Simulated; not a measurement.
# V_O-Si_P in AlPO4 (P3_121), charge −1, part 3 of 3

Aim: the structure, spin and electronic states of V_O-Si_P in AlPO4 (P3_121) with charge −1. The model is a cell of 72 host atoms with 1 site emptied and Si put on another atom's site.

Plane-wave PAW DFT, PBEsol; relaxation and single points of a defect supercell at fixed charge in a uniform background.

So far, integral of the absolute spin density (μB): step 3 (levels and charges at this geometry) 2.02.

**4. A twin run**

Level of this step: plane-wave PAW DFT, PBEsol; relaxation of a defect supercell at fixed charge, one choice changed.

The first relaxation is repeated from another random start, with a change in its input.

qm1_M2.try1/input.yaml

```yaml
crystal:
  lattice:
    - [4.9788425, 3.0e-08, 0.0]
    - [-2.48942127, 4.31180407, 0.0]
    - [0.0, 0.0, 11.02217138]
  atoms:
    - { symbol: Al, position: [0.46717172, 0.0, 0.33333333] }
    - { symbol: Al, position: [0.0, 0.46717172, 0.66666667] }
    - { symbol: Al, position: [0.53282828, 0.53282828, 0.0] }
    - { symbol: P, position: [0.46732054, 0.0, 0.83333333] }
    - { symbol: P, position: [0.0, 0.46732054, 0.16666667] }
    - { symbol: P, position: [0.53267946, 0.53267946, 0.5] }
    - { symbol: O, position: [0.25729461, 0.41445916, 0.11620082] }
    - { symbol: O, position: [0.58554084, 0.84283545, 0.44953416] }
    - { symbol: O, position: [0.15716455, 0.74270539, 0.78286749] }
    - { symbol: O, position: [0.84283545, 0.58554084, 0.55046584] }
    - { symbol: O, position: [0.74270539, 0.15716455, 0.21713251] }
    - { symbol: O, position: [0.41445916, 0.25729461, 0.88379918] }
    - { symbol: O, position: [0.41536403, 0.29106463, 0.3975139] }
    - { symbol: O, position: [0.70893537, 0.1242994, 0.73084723] }
    - { symbol: O, position: [0.8757006, 0.58463597, 0.06418057] }
    - { symbol: O, position: [0.1242994, 0.70893537, 0.26915277] }
    - { symbol: O, position: [0.58463597, 0.8757006, 0.93581943] }
    - { symbol: O, position: [0.29106463, 0.41536403, 0.6024861] }
  supercell: [2, 2, 1]
  defects: [{ vacancy: 66 }, { substitution: { at: 59, symbol: Si } }]
total_charge: -1
basis:
  ecutwfc: 420
  xc_grid: 2
hamiltonian:
  xc: pbesol
kpoints:
  mp_grid: { grid: [1, 1, 1] }
magnetization:
  spin_polarized: true
  initial_magnetization: 2
scf:
  occupations: { method: fermi_dirac, width: 0.01 }
  max_iter: 100
output:
  forces: true
  charged_corrections:
    epsilon: [2.41, 2.41, 2.45]
    static_epsilon: 4.71
    defect_position: [0.737653, 0.706985, 0.448648]
relax:
  f_tol: 0.02
  max_steps: 40
  random_displacement: { amplitude: 0.03, seed: 9238 }
```

Started as:

```
dft run input.yaml --threads 4 --pin off --max-ram 6594MiB --backend cpu --events-out ev --progress --plain --runs-dir out
```

Numbers of over 12 decimals in the logs are rounded to 6 here.

The program printed:

```text
[...]
Crystal: 71 atoms, lattice volume = 946.487 Å³
Basis set: ecut = 420 eV, 18493 PW (Γ), exchange–correlation on 144×144×150 points (8 copies of the dense FFT grid, shifted against one another)
Bands: 261, of which v1, the nominal top of the filled ones, is band 189 counted from 1 (188 counted from 0)
Symmetry: 1 space group operations
k-points: 1
[...]
Starting moments: Σ|m| = 2 μB on 71 of 71 sites
[...]
SCF iter   1: F=—  HF=-41506.632155 eV  |F-HF|=—  |Δ(HF+E_count)|=         —  Δρ=5.78e-2 (↑5.59e-2 ↓5.78e-2)  dr2=1.13e2  dr2_m=1.58e-1  M=2.000 μB ∫|m|=2.004 μB  β_m=1.00  ethr=3.10e-3  ⟨swp⟩=6.0  Hψ=2478  notcnv=0  defer=118
[...]
SCF iter   6: F=—  HF=-41476.432458 eV  |F-HF|=—  |Δ(HF+E_count)|=   4.23e-2  Δρ=1.58e-3 (↑1.58e-3 ↓1.42e-3)  dr2=3.88e-2  dr2_m=8.99e-3  M=0.000 μB ∫|m|=0.093 μB  β_m=0.30  ethr=2.30e-5  ⟨swp⟩=3.5  Hψ=757  notcnv=0  defer=134
[...]
spin-set hold released at iteration 6 (site moments contracting): the magnetisation degrees of freedom join the quasi-Newton model from the next iteration; the mixer history was flushed
SCF iter   7: F=—  HF=-41476.451793 eV  |F-HF|=—  |Δ(HF+E_count)|=   1.93e-2  Δρ=1.17e-3 (↑1.17e-3 ↓1.07e-3)  dr2=2.25e-2  dr2_m=5.07e-3  M=0.000 μB ∫|m|=0.074 μB  β_m=0.65  ethr=1.03e-5  ⟨swp⟩=3.0  Hψ=502  notcnv=0  defer=134
[...]
SCF iter  12: F=-41476.487602 eV  HF=-41476.487602 eV  |F-HF|=8.98e-8  |Δ(HF+E_count)|=   4.98e-6  Δρ=4.15e-6 (↑3.88e-6 ↓4.15e-6)  dr2=4.39e-7  dr2_m=2.28e-8  M=0.000 μB ∫|m|=0.000 μB  ethr=4.51e-10  ⟨swp⟩=4.0  Hψ=1106  notcnv=0
WARN: the starting moments were not kept: the SCF closed with an absolute magnetisation of 3.1e-4 μB, where they sum to 2 μB in size (71 sites). That is at most 0.1 of that sum. [...]
SCF 1 converged in 12 iterations: F = -41476.487602 eV  dr2 = 4.39e-7
[...]
relax step   1: F+E_penalty+E_count = -41476.48760169 eV  Δ(F+E_penalty+E_count) = +0.000e0 eV  max|allowed force component| = 6.365e0 eV/Å  Δτ_max = 0.0000 Å  (12 SCF iters, dr2 threshold 1.00e-5 eV, accepted)
[...]
relax step   2: F+E_penalty+E_count = -41478.37051364 eV  Δ(F+E_penalty+E_count) = -1.883e0 eV  max|allowed force component| = 3.499e0 eV/Å  Δτ_max = 0.1921 Å  (6 SCF iters, dr2 threshold 1.00e-4 eV, accepted)
[...]
relax step   5: F+E_penalty+E_count = -41479.56224139 eV  Δ(F+E_penalty+E_count) = -6.560e-2 eV  max|allowed force component| = 1.596e-1 eV/Å  Δτ_max = 0.0736 Å  (6 SCF iters, dr2 threshold 8.53e-5 eV, accepted)
[...]
relax step   7: F+E_penalty+E_count = -41479.57010555 eV  Δ(F+E_penalty+E_count) = -2.446e-3 eV  max|allowed force component| = 1.471e-2 eV/Å  Δτ_max = 0.0265 Å  (8 SCF iters, accepted)
NSCF: frozen V_eff on 1 k-points
[...]
SCF converged after 8 iterations
Magnetization: 0.0000 μB (189.0000 up, 189.0000 down)
Absolute magnetization: 0.0000 μB (∫|ρ↑−ρ↓|, with the PAW one-centre terms)
[...]
Per-site moments (μB) at R_I (Å): [(-2.760705877050693e-9, 0.714139), (3.672225274814688e-10, 0.715571), (1.4766754599499855e-11, 0.718371), [... 68 left out ...]
Free energy (F): -41479.570106 eV
[...]
Internal energy: -41479.570106 eV  (E = F + TS)
E sigma→0 (E₀):  -41479.570106 eV
Fermi energy:    5.752106 eV
[...]
--- Forces (eV/Å), atoms counted from 1 ---
  atom   1  Al     0.00600116    -0.00112285     0.00203991
  atom   2  Al     0.00061488     0.00780632     0.00232268
  [... 31 atoms left out ...]
  atom  34  O     -0.00084445     0.00510391     0.00341156
  [... 2 atoms left out ...]
  atom  37  Al    -0.00672281     0.00598696    -0.01141096
  [... 6 atoms left out ...]
  atom  44  O      0.00713934    -0.01097376     0.00257456
  [... 10 atoms left out ...]
  atom  55  Al     0.00239056    -0.00454713    -0.00622583
  [... 4 atoms left out ...]
  atom  60  Si    -0.00263008    -0.00460243    -0.01428010
  [... 1 atom left out ...]
  atom  62  O     -0.00064854     0.00086620     0.00682003
  [... 1 atom left out ...]
  atom  64  O      0.01471310     0.01250448     0.01378575
  atom  65  O      0.00107927     0.00235892    -0.00267574
  [... 3 atoms left out ...]
  atom  69  O     -0.00184647     0.00396107     0.00935028
  [... 1 atom left out ...]
  atom  71  O     -0.00719758     0.00775696     0.00997211
  max |Σ_I F_I| component: 2.48e-5 eV/Å
--- Charged-cell corrections in eV (Makov–Payne, q = -1.000 e, ε = 4.710) ---
[...]
E_corr1          = +0.440740  (monopole, q²α_M/2εL)
[...]
--- Band table (eV) ---
[...]
--- The result so far, ahead of a search for a lower minimum behind the relaxation; the run's own can be another ---
--- Relaxed structure (7 steps of the walk, 7 accepted, 0 SCFs on fresh bases) ---
  F+E_penalty+E_count = -41479.57010555 eV   max|allowed force component| = 1.471e-2 eV/Å
  atoms:
    - { symbol: Al, position: [0.238272, 0.001865, 0.338489] }
    - { symbol: Al, position: [-0.001178, 0.232562, 0.666490] }
    [... 31 atoms left out ...]
    - { symbol: O, position: [0.073221, 0.862377, 0.265365] }
    [... 2 atoms left out ...]
    - { symbol: Al, position: [0.729235, -0.007840, 0.329364] }
    [... 6 atoms left out ...]
    - { symbol: O, position: [0.791387, 0.415570, 0.446033] }
    [... 10 atoms left out ...]
    - { symbol: Al, position: [0.734848, 0.522489, 0.349648] }
    [... 4 atoms left out ...]
    - { symbol: Si, position: [0.764380, 0.735845, 0.485359] }
    [... 1 atom left out ...]
    - { symbol: O, position: [0.778952, 0.890718, 0.423458] }
    [... 1 atom left out ...]
    - { symbol: O, position: [0.935221, 0.790963, 0.544327] }
    - { symbol: O, position: [0.870245, 0.586835, 0.225392] }
    [... 3 atoms left out ...]
    - { symbol: O, position: [0.552792, 0.866057, 0.256406] }
    [... 1 atom left out ...]
    - { symbol: O, position: [0.637558, 0.680446, 0.596245] }
    [... 71 atoms left out ...]
```

It took 99 s on 4 threads of Arm Neoverse V1, shared host; peak memory 1.7 GiB; 6.4 min of CPU time.

The change under test: free moment. Keys that steer the run, such as step limits, occupations and the start, can differ too, as the input shows.

Step by step:

```csv
step,energy less that of the first step (eV),largest force component (eV/Å)
1,0.0000,6.3654
2,-1.8829,3.4986
3,-2.8747,1.2502
4,-3.0090,0.8173
5,-3.0746,0.1596
6,-3.0801,0.0543
7,-3.0825,0.0147
```

The atoms that moved most (Å, from the sites as typed, ahead of the random displacement):

| atom | dx | dy | dz | length |
| --- | --- | --- | --- | --- |
| O62 | 0.014 | -0.265 | -0.286 | 0.391 |
| Si60 | 0.131 | -0.263 | -0.160 | 0.335 |
| Al55 | -0.101 | 0.194 | 0.181 | 0.283 |
| O71 | 0.055 | -0.235 | -0.068 | 0.251 |
| O69 | -0.152 | 0.100 | -0.140 | 0.229 |
| O52 | -0.034 | 0.156 | 0.047 | 0.167 |
| O11 | 0.025 | 0.121 | 0.110 | 0.165 |
| Al56 | 0.129 | -0.076 | -0.070 | 0.165 |

With the change (free moment) the relaxation ends 3.597 eV below the first, so the first run had not found the lowest structure or spin state.

From the caveats of place-levels on the PBEsol run of this state at a 2×2×2 shifted mesh, each cut to its opening words:

- charge −1 (2 μB): how wide its charge is, is not read beside other atoms or cores, and a band state would take no correction
- charge −1 (2 μB): its alignment with the host at atomic sites is doubtful: the mean over the far sites moves by -0.0927 eV from their farther parts to their nearer, more than [...]
- charge −1 (2 μB): its displacements don't fall off away from the defect: farther atoms stand 0.056 Å off the host's places
- charge −1 (2 μB): its moments are held at its close (magnetization.spin_locking), by a field of 1.650 eV a Bohr magneton, and its energy and levels are of the state that this [...]

The relaxation ends 43 meV an atom lower than the displaced start, with a largest force component of 0.015 eV/Å. The starting moments have collapsed: the run ends non-magnetic.

**5. Outcome**

```
charge                                                                 : −1
total moment                                                           : 2.00 μB, locked in the input
energy over the lowest state of this charge, uncorrected               : 4.03 eV
energy gained in the first finished relaxation of this state as set up : 1.65 eV, from the randomly displaced start
largest displacement from the ideal sites                              : 0.46 Å
atoms nearest to the centre                                            : Si 0.69, O 1.69, O 1.89, O 1.99, Al 2.33, O 3.19, Al 3.22, O 3.22 Å
correction by place-levels, image charge and alignment (PBEsol)        : 0.37 eV
highest filled state at the first k-point                              : spin up, spread over 55 of 71 atoms
lowest empty state at the first k-point                                : 3.21 eV below it, spin down, spread over 5 of 71 atoms
```

In words: At charge −1 the cell relaxes by 1.65 eV from its start (a figure that depends in part on that start) in its first finished relaxation; after the last one (PBEsol) atoms stand up to 0.46 Å from the ideal sites; at the first k-point the highest filled state is spread over 55 of 71 atoms and the lowest empty one lies 3.21 eV below it. place-levels (PBEsol) holds charge −1 at 0 μB (lowest) and 2 μB (3.91 eV over the lowest), and puts (0/−1) at 2.56 eV (no change of the lowest state) above the valence top, with a gap of 5.66 eV. Another run of this charge, with another spin or start, lies 4.03 eV lower under PBEsol at a 2×2×2 shifted mesh, so this is not the ground state. The energy fell by 1.646 eV from the randomly displaced start; against the sites as typed, O62 ends farthest off, by 0.46 Å, once the mean shift is taken out. With the change (free moment) the relaxation ends 3.597 eV below the first, so the first run had not found the lowest structure or spin state. What this leaves open: PBEsol makes the gap too small and tends to spread out bound carriers; force components of up to 0.18 eV/Å remain in a run at the final settings.

[Logs are printed without paths, hosts, clocks, repeated set-up lines and the standing remarks that a program may print on its own settings, such as how far it seeks lower states.]

[Hosts, paths, dates, database ids (printed as entryN), source tags and the programs' standing remarks are cut or masked in the printed files.]

[A defect's name tells the site on which it was built; relaxed atoms can leave that site.]

[For some hosts the program warned that the k-mesh of the response run may be too coarse for force constants and the static dielectric constant; such warnings are not shown here.]
